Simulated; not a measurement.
# hypothetical CrIn4: parallel and opposed starts

Aim: find out whether hypothetical CrIn4 carries moments, and which collinear order costs least.

Program: an electronic-structure code. Level of theory: PBE; plane-wave spin-polarised DFT, collinear, default PAW files, relaxation of atoms and cell. Results are calculated unless marked as measured.

## 1. The starting structure

It takes space group Im-3m (No. 229, cubic). The conventional cell has a = 6.018 Å, b = 6.018 Å, c = 6.018 Å, α = 90.00°, β = 90.00°, γ = 90.00°. Nearest to Cr lie 8 In at 2.61 Å. Nearest to In lie 2 Cr at 2.61 Å. invented: MnGa4 (Im-3m) with In for Ga, Cr for Mn. Farther neighbours are not listed.

## 2. Coarse relaxation

Cell and atoms are relaxed together, until forces and stress fall under their thresholds.

The input, input.yaml:

```yaml
crystal:
  lattice:
    - [-3.00875, 3.00875, 3.00875]
    - [3.00875, -3.00875, 3.00875]
    - [3.00875, 3.00875, -3.00875]
  atoms:
    - { symbol: Cr, position: [0.0, 0.0, 0.0], spin: 2.5 }
    - { symbol: In, position: [0.0, 0.0, 0.5] }
    - { symbol: In, position: [0.0, 0.5, 0.0] }
    - { symbol: In, position: [0.5, 0.0, 0.0] }
    - { symbol: In, position: [0.5, 0.5, 0.5] }
magnetization:
  spin_polarized: true
kpoints:
  mp_grid: { grid: [6, 6, 6] }
hamiltonian:
  xc: pbe
scf:
  occupations: { method: fermi_dirac, width: 0.15 }
  lower_state_search: "off"
relax:
  adjacent_minimum: "off"
  f_tol: 0.05
  max_steps: 40
  cell: { stress_tol: 0.5 }
```

Command:

```console
$ dft run input.yaml --threads 2 --pin off --max-ram 5120MiB --backend cpu --events-out ev --progress --plain --runs-dir out
```

The runs that follow: relaxing the structure; start 1: ferro +; run 2 (antiferro q=(0,0,1/2) +−); order 3, typed as antiferro q=(1/2,1/2,1/2) +−; the states side by side. Settings of the main run: cutoff 420 eV, 8×8×8 k-mesh, Fermi-Dirac occupations, smearing width 0.15 eV, search for lower states off, start orbitals atoms.

In doubt: couplings from runs with rigid moments are approximate, which bears on exchange couplings and what follows from them.

What does the calculation give for the largest site moment in that state?

Of the runs that finished, the antiferromagnetic state from the start «antiferro q=(0,0,1/2) +−» lies lowest, with moments up to 1.38 μB, 19 meV a magnetic atom below the next, another antiferromagnetic state. 1 of 3 starts lost or turned typed moments, so their energies belong to the state reached, not the one typed. A coupling run on the lowest state with moments reads a negative rotation (-29 meV a cell at q = (0.25, 0.25, -0.50) of its cell, a point of a coarse mesh), so another order, collinear or not, may lie lower; for orders in the ranking the self-consistent energies outweigh this reading.

| Property | Result |
| --- | --- |
| lowest state found | antiferromagnetic (started as antiferro q=(0,0,1/2) +−) |
| largest site moment in that state | 1.38 μB |
| net moment a cell in that state | 0 μB |
| next state | antiferromagnetic, 18.5 meV a magnetic atom higher |

These are free energies at a smearing of 0.15 eV. Over both relaxations the volume changed by +12.0 %. The shortest Cr–Cr distance went from 5.21 to 5.41 Å.

[Logs and program files are shortened in this print: banners, set-up blocks, solver, clock and traceback lines can be left out without a mark of their own.]

Measured cost of this study's runs, whether or not they are used above (PBE, spin-polarised, CrIn4, cutoff 420 eV), all on 2 threads of Arm Neoverse V1, shared host:

| run | atoms | k-mesh | wall time |
| --- | --- | --- | --- |
| cell relaxation | 5 | 6×6×6 | 28 s |
| cell relaxation | 5 | 8×8×8 | 56 s |
| SCF | 5 | 8×8×8 | 22 s |
| SCF | 10 | 8×8×4 | 2.3 min |
| SCF | 10 | 4×8×8 | 55 s |
| SCF, exchange couplings and bands, from a saved state | 10 | 8×8×4 | 6.6 min |

Each time is that of one step. Some steps read the files of earlier runs, which need not all be listed here.

[Logs are printed without paths, hosts, clocks, repeated set-up lines and the standing remarks that a program may print on its own settings, such as how far it seeks lower states.]

[Hosts, paths, dates, database ids (printed as entryN), source tags and the programs' standing remarks are cut or masked in the printed files.]

[Where a cell is said to come from a database of computed structures, the database is the Materials Project.]
